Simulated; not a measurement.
# The substitutional impurity Se_O in SnO2 (P4_2/mnm) at charge 0, part 2 of 2

Wanted: the geometry of Se_O at charge 0 in SnO2 (P4_2/mnm), and the states that it brings. We take a cell of 72 host atoms with 1 O taken out and 1 Se put in.

Plane-wave PAW DFT, r2SCAN; relaxation and single points of a defect supercell.

So far: Set-up; Geometry, r2SCAN.

## (3) Levels and charges at this geometry

Level of this step: plane-wave PAW DFT, r2SCAN; single point of a neutral defect supercell on the structure relaxed with r2SCAN; PAW set soft_1.

Defect states can disperse in a cell of this size, so the energy is taken again at a 2×2×2 shifted mesh, on the relaxed structure. This run also reports how far each state near the gap is spread.

The sampling is now a 2×2×2 shifted mesh.

File q0.point/input.yaml:

```yaml
crystal:
  checkpoint: "../q0.relax.run"
  host: checkpoint
basis:
  ecutwfc: 500
  xc_grid: 2
hamiltonian:
  xc: r2scan
  pseudopotentials: { kind: paw, paw: { folder: soft_1 } }
kpoints:
  mp_grid: { grid: [2, 2, 2], shift: [0.5, 0.5, 0.5] }
scf:
  occupations: { method: fermi_dirac, width: 0.01 }
  max_iter: 100
output:
  forces: true
  eigenvalues: true
  charged_corrections:
    epsilon: [4.6, 4.6, 4.91]
    static_epsilon: [13.48, 13.48, 10.42]
    defect_position: [0.402971, 0.597029, 0.5]
  eigenstates: { localisation: true }
  populations: true
  band_densities: [{ bands: [v1, v1] }, { bands: [c1, c1] }]
  write_density: true
  write_potential: true
  volumetric_format: npy
checkpoint:
  read: "../q0.relax.run"
  write: "../q0.point.run"
  compress: false
  write_wavefunctions: false
  write_every: 100000
```

Command:

```sh
dft run input.yaml --threads 4 --pin off --max-ram 15073MiB --backend cpu --events-out ev --progress --plain --runs-dir out
```

Numbers of over 12 decimals in the logs are rounded to 6 here.

Output:

```text
[...]
crystal.checkpoint: the structure is that of <dir>, a `relax` run, at its step 9: its result, under r2scan at a charge of 0 e; 72 atoms read, 0 with a starting moment; crystal.structure_sha256 for this input is
[...]
Crystal: 72 atoms, lattice volume = 869.415 Å³
Basis set: ecut = 500 eV, 22119 PW (Γ), exchange–correlation on 144×144×144 points (8 copies of the dense FFT grid, shifted against one another)
Bands: 389, of which v1, the nominal top of the filled ones, is band 317 counted from 1 (316 counted from 0)
Symmetry: 1 space group operations
[...]
k-points: 4 of 8 (time reversal used)
[...]
Stability of the state it starts from, as read at its close in the unpolarized treatment: not read negative (Ritz values of 1 − χ₀K, real part plus size of imaginary part, from 1.0 to 1.6, by its mixing steps under no symmetry)
[...]
SCF iter   5: F=-177137.172988 eV  HF=-177137.172988 eV  |F-HF|=4.32e-8  |Δ(HF+E_count)|=   8.81e-8  Δρ=3.38e-6  dr2=7.45e-8  dr2_τ=9.33e-9  ethr=1.58e-11  ⟨swp⟩=12.0  Hψ=11199  notcnv=0
SCF 1 converged in 5 iterations: F = -177137.172988 eV  dr2 = 7.45e-8
[...]
SCF converged after 5 iterations
Free energy (F): -177137.172988 eV
[...]
Internal energy: -177137.172988 eV  (E = F + TS)
E sigma→0 (E₀):  -177137.172988 eV
Fermi energy:    10.978916 eV
[...]
--- Forces (eV/Å), atoms counted from 1 ---
  atom   1  Sn     0.00264797     0.00326671     0.00587717
  atom   2  Sn     0.00006397     0.00203710    -0.00056058
  [... 9 atoms left out ...]
  atom  12  O      0.00218201    -0.01786325    -0.00735225
  [... 12 atoms left out ...]
  atom  25  Sn     0.00957676    -0.00200218     0.00199308
  [... 2 atoms left out ...]
  atom  28  Se    -0.01312508     0.00623382     0.01367921
  [... 1 atom left out ...]
  atom  30  O     -0.00076107    -0.00374798    -0.00119991
  [... 5 atoms left out ...]
  atom  36  O     -0.00196429     0.00743287     0.00379942
  [... 8 atoms left out ...]
  atom  45  O      0.00021199     0.00051922    -0.00086554
  [... 16 atoms left out ...]
  atom  62  Sn    -0.00056305    -0.00933432    -0.00712139
  [... 2 atoms left out ...]
  atom  65  O      0.00234749     0.00214773    -0.00051436
  [... 2 atoms left out ...]
  atom  68  Sn     0.00336581     0.00811282     0.00459043
  [... 2 atoms left out ...]
  atom  71  O      0.00449740     0.00268194    -0.00187121
  [... 1 atom left out ...]
  max |Σ_I F_I| component: 1.00e-3 eV/Å
--- Band table (eV) ---
[...]
[... further k-points left out ...]
--- Löwdin populations: 72 sites ---
  site symbol       q [e]
     0     Sn     12.1462
     1     Sn     12.1312
  [... 9 atoms left out ...]
    11      O      6.8714
  [... 12 atoms left out ...]
    24     Sn     12.2890
  [... 2 atoms left out ...]
    27     Se     16.2135
  [... 1 atom left out ...]
    29      O      6.8648
  [... 5 atoms left out ...]
    35      O      6.8648
  [... 8 atoms left out ...]
    44      O      6.8640
  [... 16 atoms left out ...]
    61     Sn     12.3032
  [... 2 atoms left out ...]
    64      O      6.8676
  [... 2 atoms left out ...]
    67     Sn     12.3035
  [... 2 atoms left out ...]
    70      O      6.8676
  [... 1 atom left out ...]
  spilling = 0.005037 (of n_electrons = 634.000000)
--- Band densities, each state counted as filled ---
  window                                       electrons  max residual (eV)  cut levels
  bands: [v1, v1]                               2.000000             1.5e-9           0
  bands: [c1, c1]                               2.000000             2.6e-4           0
```

Run time: 2 min. Hardware: 4 threads of Intel Xeon 6975P-C (Granite Rapids), shared host; peak memory 7.4 GiB; 7.5 min of CPU time.

Under r2SCAN at a 2×2×2 shifted mesh the largest force component on this structure is 0.02 eV/Å.

States next to the filling edge at the first k-point, on the run's own zero (eigenstates.tsv). The participation number counts the atoms that a state is spread over, of 72; bands count from 0.

```csv
spin,band,energy (eV),occupation,participation,largest share on,share
both,311,8.668,2.00,28.6,O21,0.07
both,312,8.709,2.00,34.3,O24,0.06
both,313,8.962,2.00,43.5,O9,0.04
both,314,9.331,2.00,9.9,Se28,0.22
both,315,9.401,2.00,8.5,Se28,0.28
both,316,9.788,2.00,4.1,Se28,0.47
both,317,12.155,0.00,68.9,Sn7,0.02
both,318,13.644,0.00,67.2,Sn7,0.03
both,319,13.710,0.00,67.7,Sn20,0.02
both,320,13.869,0.00,67.5,Sn61,0.03
both,321,14.354,0.00,59.1,Sn7,0.04
```

Under r2SCAN at the first k-point of a 2×2×2 shifted mesh, the highest filled state is spread over 4 of 72 atoms, and the lowest empty one, 2.37 eV above it, is spread over 69 of 72 atoms.

Löwdin populations of the atoms near the centre, and their excess over far atoms of the same element, which can also hold differences between inequivalent host sites (the log counts sites from 0):

| atom | distance from the centre (Å) | electrons | excess |
| --- | --- | --- | --- |
| Se28 | 0.60 | 16.214 | - |
| Sn62 | 2.26 | 12.303 | 0.167 |
| Sn68 | 2.26 | 12.304 | 0.167 |
| Sn25 | 2.39 | 12.289 | 0.152 |
| O45 | 2.70 | 6.864 | -0.002 |
| O65 | 2.95 | 6.868 | 0.002 |
| O71 | 2.95 | 6.868 | 0.002 |
| O36 | 3.01 | 6.865 | -0.001 |

Smooth density of the highest filled band in the ab plane at fractional z = 0.500, through the centre, with atoms of Sn and O and Se within 0.45 Å of it.

Ten even steps from '0' (-0.12 Å⁻³) to '9' (0.44 Å⁻³), each cell a mean:
```
222222222222222222222222222
222222222222222222222222222
222222222222222222222222222
222222222222222222222222222
222222222222222222222222222
222222222222222222222222222
222222222232222222222222222
222222222344322222222222222
222222222356432222222222222
222222333245532222222222222
222222466023332222222222222
222222479632222222222222222
222322347642222222222222222
224732223322222232222222222
356432222222222222222222222
233222222222222222222222222
222222222222222222222222222
222222222222222222222222222
222222222222222222222222222
222222222222222222222222222
222222222222222222222222222
222222222222222222222222222
222222222222222222222222222
222222222222222222222222222
```
Columns run along a (9.5 Å), rows up along b (9.5 Å). Atoms in or near the plane, at fractional coordinates: Sn at (0.25, 0.25), O at (0.09, 0.40), O at (0.40, 0.09), Sn at (0.24, 0.78), O at (0.09, 0.92), Se at (0.35, 0.56), Sn at (0.75, 0.25), O at (0.61, 0.40), O at (0.90, 0.10), Sn at (0.75, 0.75), O at (0.60, 0.90), O at (0.90, 0.60).

Smooth density of the lowest empty band in the ab plane at fractional z = 0.500, through the centre, with atoms of Sn and O and Se within 0.45 Å of it.

Ten even steps from '_' (-0.57 × 1e-2 Å⁻³) to '@' (3.43 × 1e-2 Å⁻³), each cell a mean:
```
..::==--......................::::::..................
..++@@##::....::............::**@@++..................
..--**++..::::::::::........::++##==....::::::........
....::....::::::::::..........::::::::::----::::......
......::::..__..::::..............::::::::::--::::....
......::--..__..::::..............::--..__..::::::....
......::--::::::::................::--::....--::......
......::::::::::::..::::..........::--------::........
..........::::::::--====--..........::::::::..::++==::
............::::::..--**==....................==@@@@::
............::::::__..==--....................::++==..
..............::::::::--::............................
....::::........::..............::....................
..==@@@@--....................--**==::................
..==%%%%::..::::::::..........==%%##::................
..::--::..::------::::........::--::....::::::::......
........::--::::----::..............::::..::::::......
......::--::____::--::............::::..__..::::......
......::--::....::--::............::::......::::......
......::::------::::..............::::::::::::........
........::::::::::::====::..........::::::::..--++==..
..................::##@@==....................==@@##::
..................::==**--....................::==--..
......................................................
```
Columns run along a (9.5 Å), rows up along b (9.5 Å). Atoms in or near the plane, at fractional coordinates: Sn at (0.25, 0.25), O at (0.09, 0.40), O at (0.40, 0.09), Sn at (0.24, 0.78), O at (0.09, 0.92), Se at (0.35, 0.56), Sn at (0.75, 0.25), O at (0.61, 0.40), O at (0.90, 0.10), Sn at (0.75, 0.75), O at (0.60, 0.90), O at (0.90, 0.60).

Electrostatic potential energy in the ab plane at fractional z = 0.500, through the centre, with atoms of Sn and O and Se within 0.45 Å of it. With pseudopotentials it is smooth inside the atoms' cores, unlike the true potential.

Values in eV, 13 rows by 16 columns, each cell a mean:
```
 -2 -23  -4  12  12  14  13  12   6 -15  -1  15  15  15  14  12
  5 -16  -8  -9  -8   6  13  14   6 -22 -12   5   2   9  13  14
 15  11 -11   7   3  -8  12  15  16  11  -1  -9  -3 -10  10  15
 16  12  -3 -10 -11   0  12  15  15  13  -3  -6   3 -12  10  15
 15  14  12   7   0  -2   0  11  14  14  10  -1  -3  -2 -16   2
 12  13  14  12  -3  13   4   3  12  13  14  14  14   2 -23  -6
 10   6  13  14   5   0  -2   8  11   6  10  16  16  15  12  11
 -1 -26 -10  12  11  11  12  13   8 -24 -20  11  12  13  14  13
 11  -6  -2  -8 -10   0  12  15  14  -2  -5  -8 -10  -1  12  15
 16  13  -4  -2  11 -14  10  15  16  13  -3  -3  13 -14   9  15
 16  14   4 -11  -9  -5   5  14  16  14   5 -11  -9  -6   1  12
 14  14  13  10   9  -4 -26  -7  13  14  13  10   9  -5 -26  -8
 11  12  15  15  15  10  -7   3  11  13  15  16  16  11  -3   6
```
Columns run along a (9.5 Å; values clipped at the 3rd and 97th percentile), rows up along b (9.5 Å). Atoms in or near the plane, at fractional coordinates: Sn at (0.25, 0.25), O at (0.09, 0.40), O at (0.40, 0.09), Sn at (0.24, 0.78), O at (0.09, 0.92), Se at (0.35, 0.56), Sn at (0.75, 0.25), O at (0.61, 0.40), O at (0.90, 0.10), Sn at (0.75, 0.75), O at (0.60, 0.90), O at (0.90, 0.60).

From the caveats of place-levels on the r2SCAN run of this state at a 2×2×2 shifted mesh, each cut to its opening words:

- charge 0: its displacements don't fall off away from the defect: farther atoms stand 0.051 Å off the host's places

## (4) Summary of results

```
charge                                                                 : 0
total moment                                                           : none, the run has no spin polarisation
energy gained in the first finished relaxation of this state as set up : 7.41 eV, from the randomly displaced start
largest displacement from the ideal sites                              : 0.60 Å
neighbours of Se28                                                     : Sn 2.38, Sn 2.42, Sn 2.42, O 2.79, O 2.80, O 2.81, O 2.81 Å
move of Se28 off its site                                              : 0.60 Å
highest filled state at the first k-point                              : spread over 4 of 72 atoms
lowest empty state at the first k-point                                : 2.37 eV above it, spread over 69 of 72 atoms
```

In words: At charge 0 the cell relaxes by 7.41 eV from its start (a figure that depends in part on that start) in its first finished relaxation; after the last one (r2SCAN) atoms stand up to 0.60 Å from the ideal sites; at the first k-point the highest filled state is spread over 4 of 72 atoms and the lowest empty one lies 2.37 eV above it. place-levels (r2SCAN) holds charge 0 at 0 μB, and puts (+1/0) at 0.58 eV and (0/−1) at 1.81 eV (with band filling) above the valence top, with a gap of 1.80 eV. The energy fell by 7.406 eV from the randomly displaced start; against the sites as typed, Se28 ends farthest off, by 0.60 Å, once the mean shift is taken out. Limits: r2SCAN makes the gap too small and tends to spread out bound carriers; spin–orbit coupling, which can matter with heavy atoms, is left out.

[Logs are printed without paths, hosts, clocks, repeated set-up lines and the standing remarks that a program may print on its own settings, such as how far it seeks lower states.]

[Hosts, paths, dates, database ids (printed as entryN), source tags and the programs' standing remarks are cut or masked in the printed files.]

[A defect's name tells the site on which it was built; relaxed atoms can leave that site.]

[For some hosts the program warned that the k-mesh of the response run may be too coarse for force constants and the static dielectric constant; such warnings are not shown here.]
